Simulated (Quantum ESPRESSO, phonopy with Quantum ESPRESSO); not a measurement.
# AlP (F-43m): a volume series of phonon spectra, part 7 of 8

Which modes of AlP drive its thermal expansion?

Measurements to reproduce:
- heat capacity C_P per formula unit 42 J/mol/K and bulk modulus 86 GPa near room temperature (given in “High-Throughput Prediction of Finite-Temperature Properties using the Quasi-Harmonic Approximation”, 2016, arXiv:1603.06924)

Quantum ESPRESSO 7.5; DFT PBE, scalar-relativistic, plane waves, GBRV ultrasoft pseudopotentials.

So far. Step 13 (Ground state at this cell, V/V0 0.985): The run ends at a pressure of 1.29 GPa. Step 14 (Zone-centre response): The Born charges sum to zero within 0.044 e; the rest is removed before use. Acoustic frequencies in this log differ from zero by the error of the sum rule, which ph.x does not impose.

The database entry behind the starting cell differs from later determinations by our own check (0.1 to 0.3 % short, probably kX units), so it need not match the best structure at ambient conditions.

## Step 15: A displaced supercell

One atom (for the harmonic constants) or a pair of atoms (for the cubic ones) is moved by a few hundredths of an ångström; the forces on all atoms give a column of force constants. The threshold is tight because the forces are small.

System of this step: AlP. The cell holds 54 atoms: 27 Al and 27 P. Its edges and angles: a = 11.620 Å, b = 11.620 Å, c = 11.620 Å, α = 60.0°, β = 60.0°, γ = 60.0°. It derives from AlP, repeated 3×3×3.

Contents of disp-00001.in:

```
 &control
    calculation='scf',
    prefix='x',
    outdir='./tmp',
    pseudo_dir='./pseudo',
    tprnfor=.true.,
    disk_io='none',
 /
 &system
    ibrav=0,
    nat=54,
    ntyp=2,
    ecutwfc=40.0,
    ecutrho=240.0,
    occupations='fixed',
    nbnd=110,
 /
 &electrons
    conv_thr=1.0d-11,
    mixing_beta=0.7,
    electron_maxstep=100,
 /
ATOMIC_SPECIES
 Al     26.9815  Al.upf
 P      30.9738  P.upf
CELL_PARAMETERS angstrom
     0.000000000    8.216627514    8.216627514
     8.216627514    0.000000000    8.216627514
     8.216627514    8.216627514    0.000000000
ATOMIC_POSITIONS crystal
 Al     0.001721161   0.000000000   0.000000000
 Al     0.333333333   0.000000000   0.000000000
 Al     0.666666667   0.000000000   0.000000000
 Al     0.000000000   0.333333333   0.000000000
 Al     0.333333333   0.333333333   0.000000000
 Al     0.666666667   0.333333333   0.000000000
 Al     0.000000000   0.666666667   0.000000000
 Al     0.333333333   0.666666667   0.000000000
 Al     0.666666667   0.666666667   0.000000000
 Al     0.000000000   0.000000000   0.333333333
 Al     0.333333333   0.000000000   0.333333333
 Al     0.666666667   0.000000000   0.333333333
 Al     0.000000000   0.333333333   0.333333333
 Al     0.333333333   0.333333333   0.333333333
 Al     0.666666667   0.333333333   0.333333333
 Al     0.000000000   0.666666667   0.333333333
 Al     0.333333333   0.666666667   0.333333333
 Al     0.666666667   0.666666667   0.333333333
 Al     0.000000000   0.000000000   0.666666667
 Al     0.333333333   0.000000000   0.666666667
 Al     0.666666667   0.000000000   0.666666667
 Al     0.000000000   0.333333333   0.666666667
 Al     0.333333333   0.333333333   0.666666667
 Al     0.666666667   0.333333333   0.666666667
 Al     0.000000000   0.666666667   0.666666667
 Al     0.333333333   0.666666667   0.666666667
 Al     0.666666667   0.666666667   0.666666667
 P      0.083333333   0.083333333   0.083333333
 P      0.416666667   0.083333333   0.083333333
 P      0.750000000   0.083333333   0.083333333
 P      0.083333333   0.416666667   0.083333333
 P      0.416666667   0.416666667   0.083333333
 P      0.750000000   0.416666667   0.083333333
 P      0.083333333   0.750000000   0.083333333
 P      0.416666667   0.750000000   0.083333333
 P      0.750000000   0.750000000   0.083333333
 P      0.083333333   0.083333333   0.416666667
 P      0.416666667   0.083333333   0.416666667
 P      0.750000000   0.083333333   0.416666667
 P      0.083333333   0.416666667   0.416666667
 P      0.416666667   0.416666667   0.416666667
 P      0.750000000   0.416666667   0.416666667
 P      0.083333333   0.750000000   0.416666667
 P      0.416666667   0.750000000   0.416666667
 P      0.750000000   0.750000000   0.416666667
 P      0.083333333   0.083333333   0.750000000
 P      0.416666667   0.083333333   0.750000000
 P      0.750000000   0.083333333   0.750000000
 P      0.083333333   0.416666667   0.750000000
 P      0.416666667   0.416666667   0.750000000
 P      0.750000000   0.416666667   0.750000000
 P      0.083333333   0.750000000   0.750000000
 P      0.416666667   0.750000000   0.750000000
 P      0.750000000   0.750000000   0.750000000
K_POINTS automatic
 2 2 2 0 0 0
```

Launch:

```
OMP_NUM_THREADS=1 mpirun -n 4 pw.x -nk 4 -in disp-00001.in > disp-00001.out
```

The program printed:

```text
[banner, memory and clock lines left out]
Program PWSCF v.7.5

     Message from routine setup:
     using ibrav=0 with symmetry is DISCOURAGED, use correct ibrav instead

     G-vector sticks info

     bravais-lattice index     =            0
     lattice parameter (alat)  =      21.9587  a.u.
     unit-cell volume          =    7486.9924 (a.u.)^3
     number of atoms/cell      =           54
     number of atomic types    =            2
     number of electrons       =       216.00
[...]
atom    1 type  1   force =    -0.00022641   -0.00600853   -0.00600853
     atom    2 type  1   force =    -0.00017784    0.00040439    0.00040439
     atom    3 type  1   force =     0.00018150    0.00039889    0.00039889
[...]
atom   53 type  2   force =     0.00003340    0.00000844    0.00000844
     atom   54 type  2   force =     0.00000010   -0.00001076   -0.00001076

     Total force =     0.010398     Total SCF correction =     0.000002
     Message from routine punch:
     Nothing written, as per user request (disk_io='none')
[key lines of the parts left out:]
!    total energy              =    -602.55997434 Ry
convergence has been achieved in  17 iterations
```

It took 11 min on 4 MPI ranks of Arm Neoverse V2, shared host; 43 min of CPU time.

## Step 16: Lattice dynamics at this volume, V/V0 0.985

This step: DFT PBE, scalar-relativistic, plane waves, GBRV ultrasoft pseudopotentials (phonopy with Quantum ESPRESSO 4.10.0 / 7.5).

Run time: 11 min. Hardware: 8 threads; 85 min of CPU time.

No mode is imaginary beyond numerical noise along the path. The highest zone-centre mode (no LO–TO term) moved by +1.8 % for a volume change of -1.5 %.

The time given is that of the 2 pw.x runs on displaced cells behind this step.

## Step 17: Self-consistent run, V/V0 1.03

A tight ground state at this cell gives the energy of this member; its pressure is the stress at this cutoff, which can carry an offset from the finite basis.

This step: DFT PBE, scalar-relativistic, plane waves, GBRV ultrasoft pseudopotentials (Quantum ESPRESSO 7.5).

System of this step: AlP. Symmetry: F-43m, No. 216, cubic system. Conventional cell: a = 5.560 Å, b = 5.560 Å, c = 5.560 Å, α = 90.00°, β = 90.00°, γ = 90.00°. Nearest to Al lie 4 P at 2.41 Å. Nearest to P lie 4 Al at 2.41 Å. Farther neighbours are not listed.

Contents of scf.in:

```
 &control
    calculation='scf',
    prefix='x',
    outdir='./tmp',
    pseudo_dir='./pseudo',
    tprnfor=.true.,
    tstress=.true.,
 /
 &system
    ibrav=0,
    nat=2,
    ntyp=2,
    ecutwfc=40.0,
    ecutrho=240.0,
    occupations='fixed',
    nbnd=6,
 /
 &electrons
    conv_thr=1.0d-12,
    mixing_beta=0.7,
    electron_maxstep=100,
 /
ATOMIC_SPECIES
 Al     26.9815  Al.upf
 P      30.9738  P.upf
CELL_PARAMETERS angstrom
     0.000000000    2.779965094    2.779965094
     2.779965094    0.000000000    2.779965094
     2.779965094    2.779965094    0.000000000
ATOMIC_POSITIONS crystal
 Al     0.000000000   0.000000000   0.000000000
 P      0.250000000   0.250000000   0.250000000
K_POINTS automatic
 8 8 8 0 0 0
```

Launch:

```
OMP_NUM_THREADS=1 mpirun -n 8 pw.x -nk 8 -in scf.in > scf.out
```

The program printed:

```text
[banner, memory and clock lines left out]
Program PWSCF v.7.5

     Message from routine setup:
     using ibrav=0 with symmetry is DISCOURAGED, use correct ibrav instead

     G-vector sticks info

     bravais-lattice index     =            0
     lattice parameter (alat)  =       7.4294  a.u.
     unit-cell volume          =     289.9644 (a.u.)^3
     number of atoms/cell      =            2
     number of atomic types    =            2
     number of electrons       =         8.00
[...]
atom    2 type  2   force =     0.00000000    0.00000000   -0.00000000

     Total force =     0.000000     Total SCF correction =     0.000000

     Computing stress (Cartesian axis) and pressure

          total   stress  (Ry/bohr**3)                   (kbar)     P=      -22.89
[...]
0.00000000  -0.00015563   0.00000000            0.00      -22.89        0.00
  -0.00000000   0.00000000  -0.00015563           -0.00        0.00      -22.89

     XML data file, charge density, pseudopotentials, collected wavefunctions
[key lines of the parts left out:]
!    total energy              =     -22.31711738 Ry
convergence has been achieved in  11 iterations
```

Wall time 2 s (8 MPI ranks); 15 s of CPU time.

The run ends at a pressure of -2.29 GPa.

## Step 18: Born charges and dielectric tensor

In a polar crystal the Born charges and ε∞ give the long-range dipole term that a finite supercell misses. They are those of this k-mesh and were not tested on a denser one; where the gap is small they converge slowly, and the LO modes with them.

Contents of ph.in:

```
phonons
 &inputph
    prefix='x',
    outdir='./tmp',
    fildyn='x.dyn',
    tr2_ph=1.0d-18,
    epsil=.true.,
 /
0.000000000 0.000000000 0.000000000
```

scf.in is that of step 17.

Launch:

```
OMP_NUM_THREADS=1 mpirun -n 8 ph.x -nk 8 -in ph.in > ph.out
```

The program printed:

```text
[banner, memory and clock lines left out]
Program PHONON v.7.5

     ./tmp/x.save/

     IMPORTANT: XC functional enforced from input :
     Exchange-correlation= PBE
                           (   1   4   3   4   0   0   0)
     Any further DFT definition will be discarded
     Please, verify this is what you really want

     G-vector sticks info

     Reading collected, re-writing distributed wavefunctions in ./tmp/

     Number and degeneracy of irreps per q-point
       N         xq(1)         xq(2)         xq(3)   N irreps
[...]
freq (    1) =      -0.134097 [THz] =      -4.472978 [cm-1]
     freq (    2) =      -0.134097 [THz] =      -4.472978 [cm-1]
     freq (    3) =      -0.134097 [THz] =      -4.472978 [cm-1]
     freq (    4) =      12.350813 [THz] =     411.978779 [cm-1]
     freq (    5) =      12.350813 [THz] =     411.978779 [cm-1]
     freq (    6) =      12.350813 [THz] =     411.978779 [cm-1]
 **************************************************************************

     Mode symmetry, T_d (-43m)  point group:

     freq (   1-   3) =         -4.5  [cm-1]   --> T_2  G_15 P_4   I+R
     freq (   4-   6) =        412.0  [cm-1]   --> T_2  G_15 P_4   I+R
```

The job ended after 17 s (8 MPI ranks).

The Born charges sum to zero within 0.044 e; the rest is removed before use. Acoustic frequencies in this log differ from zero by the error of the sum rule, which ph.x does not impose.

## Step 19: Forces on a displaced cell

One atom (for the harmonic constants) or a pair of atoms (for the cubic ones) is moved by a few hundredths of an ångström; the forces on all atoms give a column of force constants. The threshold is tight because the forces are small.

System of this step: AlP. The cell holds 54 atoms: 27 Al and 27 P. Its edges and angles: a = 11.794 Å, b = 11.794 Å, c = 11.794 Å, α = 60.0°, β = 60.0°, γ = 60.0°. It derives from AlP, repeated 3×3×3.

disp-00001.in: that of step 15 with these lines changed.

```diff
@@ -26,7 +26,7 @@
 CELL_PARAMETERS angstrom
-     0.000000000    8.216627514    8.216627514
-     8.216627514    0.000000000    8.216627514
-     8.216627514    8.216627514    0.000000000
+     0.000000000    8.339895282    8.339895282
+     8.339895282    0.000000000    8.339895282
+     8.339895282    8.339895282    0.000000000
 ATOMIC_POSITIONS crystal
- Al     0.001721161   0.000000000   0.000000000
+ Al     0.001695721   0.000000000   0.000000000
  Al     0.333333333   0.000000000   0.000000000
```

Launch:

```
OMP_NUM_THREADS=1 mpirun -n 4 pw.x -nk 4 -in disp-00001.in > disp-00001.out
```

The program printed:

```text
[banner, memory and clock lines left out]
Program PWSCF v.7.5

     Message from routine setup:
     using ibrav=0 with symmetry is DISCOURAGED, use correct ibrav instead

     G-vector sticks info

     bravais-lattice index     =            0
     lattice parameter (alat)  =      22.2882  a.u.
     unit-cell volume          =    7829.0378 (a.u.)^3
     number of atoms/cell      =           54
     number of atomic types    =            2
     number of electrons       =       216.00
[...]
atom    1 type  1   force =    -0.00019667   -0.00538034   -0.00538034
     atom    2 type  1   force =    -0.00017794    0.00038728    0.00038728
     atom    3 type  1   force =     0.00018170    0.00038198    0.00038198
[...]
atom   53 type  2   force =     0.00003226    0.00000891    0.00000891
     atom   54 type  2   force =     0.00000008   -0.00001017   -0.00001017

     Total force =     0.009222     Total SCF correction =     0.000005
     Message from routine punch:
     Nothing written, as per user request (disk_io='none')
[key lines of the parts left out:]
!    total energy              =    -602.54764495 Ry
convergence has been achieved in  16 iterations
```

Wall time 11 min (4 MPI ranks); 44 min of CPU time.

## Step 20: Lattice dynamics at this volume, V/V0 1.03

This step: DFT PBE, scalar-relativistic, plane waves, GBRV ultrasoft pseudopotentials (phonopy with Quantum ESPRESSO 4.10.0 / 7.5).

Run time: 11 min. Hardware: 8 threads.

No mode is imaginary beyond numerical noise along the path. The highest zone-centre mode (no LO–TO term) moved by -3.5 % for a volume change of +3.0 %.

The time given is that of the 2 pw.x runs on displaced cells behind this step.

## Step 21: Self-consistent run, V/V0 0.97

A tight ground state at this cell gives the energy of this member; its pressure is the stress at this cutoff, which can carry an offset from the finite basis.

This step: DFT PBE, scalar-relativistic, plane waves, GBRV ultrasoft pseudopotentials (Quantum ESPRESSO 7.5).

System of this step: AlP. The structure is cubic, space group F-43m (No. 216). Conventional cell: a = 5.450 Å, b = 5.450 Å, c = 5.450 Å, α = 90.00°, β = 90.00°, γ = 90.00°. Nearest to Al lie 4 P at 2.36 Å. Nearest to P lie 4 Al at 2.36 Å. Farther neighbours are not listed.

scf.in: that of step 18 with these lines changed.

```diff
@@ -26,5 +26,5 @@
 CELL_PARAMETERS angstrom
-     0.000000000    2.779965094    2.779965094
-     2.779965094    0.000000000    2.779965094
-     2.779965094    2.779965094    0.000000000
+     0.000000000    2.724901739    2.724901739
+     2.724901739    0.000000000    2.724901739
+     2.724901739    2.724901739    0.000000000
 ATOMIC_POSITIONS crystal
```

Launch:

```
OMP_NUM_THREADS=1 mpirun -n 8 pw.x -nk 8 -in scf.in > scf.out
```

The program printed:

```text
[banner, memory and clock lines left out]
Program PWSCF v.7.5

     Message from routine setup:
     using ibrav=0 with symmetry is DISCOURAGED, use correct ibrav instead

     G-vector sticks info

     bravais-lattice index     =            0
     lattice parameter (alat)  =       7.2822  a.u.
     unit-cell volume          =     273.0732 (a.u.)^3
     number of atoms/cell      =            2
     number of atomic types    =            2
     number of electrons       =         8.00
[...]
atom    2 type  2   force =     0.00000000    0.00000000    0.00000000

     Total force =     0.000000     Total SCF correction =     0.000000

     Computing stress (Cartesian axis) and pressure

          total   stress  (Ry/bohr**3)                   (kbar)     P=       26.81
[...]
-0.00000000   0.00018227  -0.00000000           -0.00       26.81       -0.00
  -0.00000000  -0.00000000   0.00018227           -0.00       -0.00       26.81

     XML data file, charge density, pseudopotentials, collected wavefunctions
[key lines of the parts left out:]
!    total energy              =     -22.31702918 Ry
convergence has been achieved in  10 iterations
```

Wall time 1.8 s (8 MPI ranks); 14 s of CPU time.

The run ends at a pressure of 2.68 GPa.

## Step 22: Born charges and dielectric tensor

In a polar crystal the Born charges and ε∞ give the long-range dipole term that a finite supercell misses. They are those of this k-mesh and were not tested on a denser one; where the gap is small they converge slowly, and the LO modes with them.

ph.in is that of step 18.

scf.in is that of step 21.

Launch:

```
OMP_NUM_THREADS=1 mpirun -n 8 ph.x -nk 8 -in ph.in > ph.out
```

The program printed:

```text
[banner, memory and clock lines left out]
Program PHONON v.7.5

     ./tmp/x.save/

     IMPORTANT: XC functional enforced from input :
     Exchange-correlation= PBE
                           (   1   4   3   4   0   0   0)
     Any further DFT definition will be discarded
     Please, verify this is what you really want

     G-vector sticks info

     Reading collected, re-writing distributed wavefunctions in ./tmp/

     Number and degeneracy of irreps per q-point
       N         xq(1)         xq(2)         xq(3)   N irreps
[...]
freq (    1) =      -0.127786 [THz] =      -4.262489 [cm-1]
     freq (    2) =      -0.127786 [THz] =      -4.262489 [cm-1]
     freq (    3) =      -0.127786 [THz] =      -4.262489 [cm-1]
     freq (    4) =      13.278564 [THz] =     442.925230 [cm-1]
     freq (    5) =      13.278564 [THz] =     442.925230 [cm-1]
     freq (    6) =      13.278564 [THz] =     442.925230 [cm-1]
 **************************************************************************

     Mode symmetry, T_d (-43m)  point group:

     freq (   1-   3) =         -4.3  [cm-1]   --> T_2  G_15 P_4   I+R
     freq (   4-   6) =        442.9  [cm-1]   --> T_2  G_15 P_4   I+R
```

Run time: 16 s. Hardware: 8 MPI ranks; 2.1 min of CPU time.

The Born charges sum to zero within 0.044 e; the rest is removed before use. Acoustic frequencies in this log differ from zero by the error of the sum rule, which ph.x does not impose.

## Step 23: Forces on a displaced cell

One atom (for the harmonic constants) or a pair of atoms (for the cubic ones) is moved by a few hundredths of an ångström; the forces on all atoms give a column of force constants. The threshold is tight because the forces are small.

System of this step: AlP. The cell holds 54 atoms: 27 Al and 27 P. Cell: a = 11.561 Å, b = 11.561 Å, c = 11.561 Å, α = 60.0°, β = 60.0°, γ = 60.0°. It derives from AlP, repeated 3×3×3.

disp-00001.in: that of step 19 with these lines changed.

```diff
@@ -26,7 +26,7 @@
 CELL_PARAMETERS angstrom
-     0.000000000    8.339895282    8.339895282
-     8.339895282    0.000000000    8.339895282
-     8.339895282    8.339895282    0.000000000
+     0.000000000    8.174705216    8.174705216
+     8.174705216    0.000000000    8.174705216
+     8.174705216    8.174705216    0.000000000
 ATOMIC_POSITIONS crystal
- Al     0.001695721   0.000000000   0.000000000
+ Al     0.001729987   0.000000000   0.000000000
  Al     0.333333333   0.000000000   0.000000000
```

Launch:

```
OMP_NUM_THREADS=1 mpirun -n 4 pw.x -nk 4 -in disp-00001.in > disp-00001.out
```

The program printed:

```text
[banner, memory and clock lines left out]
Program PWSCF v.7.5

     Message from routine setup:
     using ibrav=0 with symmetry is DISCOURAGED, use correct ibrav instead

     G-vector sticks info

     bravais-lattice index     =            0
     lattice parameter (alat)  =      21.8467  a.u.
     unit-cell volume          =    7372.9773 (a.u.)^3
     number of atoms/cell      =           54
     number of atomic types    =            2
     number of electrons       =       216.00
[...]
atom    1 type  1   force =    -0.00023888   -0.00623685   -0.00623685
     atom    2 type  1   force =    -0.00017769    0.00041018    0.00041018
     atom    3 type  1   force =     0.00018140    0.00040462    0.00040462
[...]
atom   53 type  2   force =     0.00003369    0.00000826    0.00000826
     atom   54 type  2   force =     0.00000003   -0.00001091   -0.00001091

     Total force =     0.010832     Total SCF correction =     0.000002
     Message from routine punch:
     Nothing written, as per user request (disk_io='none')
[key lines of the parts left out:]
!    total energy              =    -602.54429445 Ry
convergence has been achieved in  17 iterations
```

It took 11 min on 4 MPI ranks.

[end of part 7 of 8]

[Logs are printed without paths, hosts, clocks, repeated set-up lines and the standing remarks that a program may print on its own settings, such as how far it seeks lower states.]

[Hosts, paths, dates, database ids (printed as entryN), source tags and the programs' standing remarks are cut or masked in the printed files.]

[A step with changed settings may run another functional than the one named; its input shows which.]

[Of the runs on displaced cells, only some may be shown.]
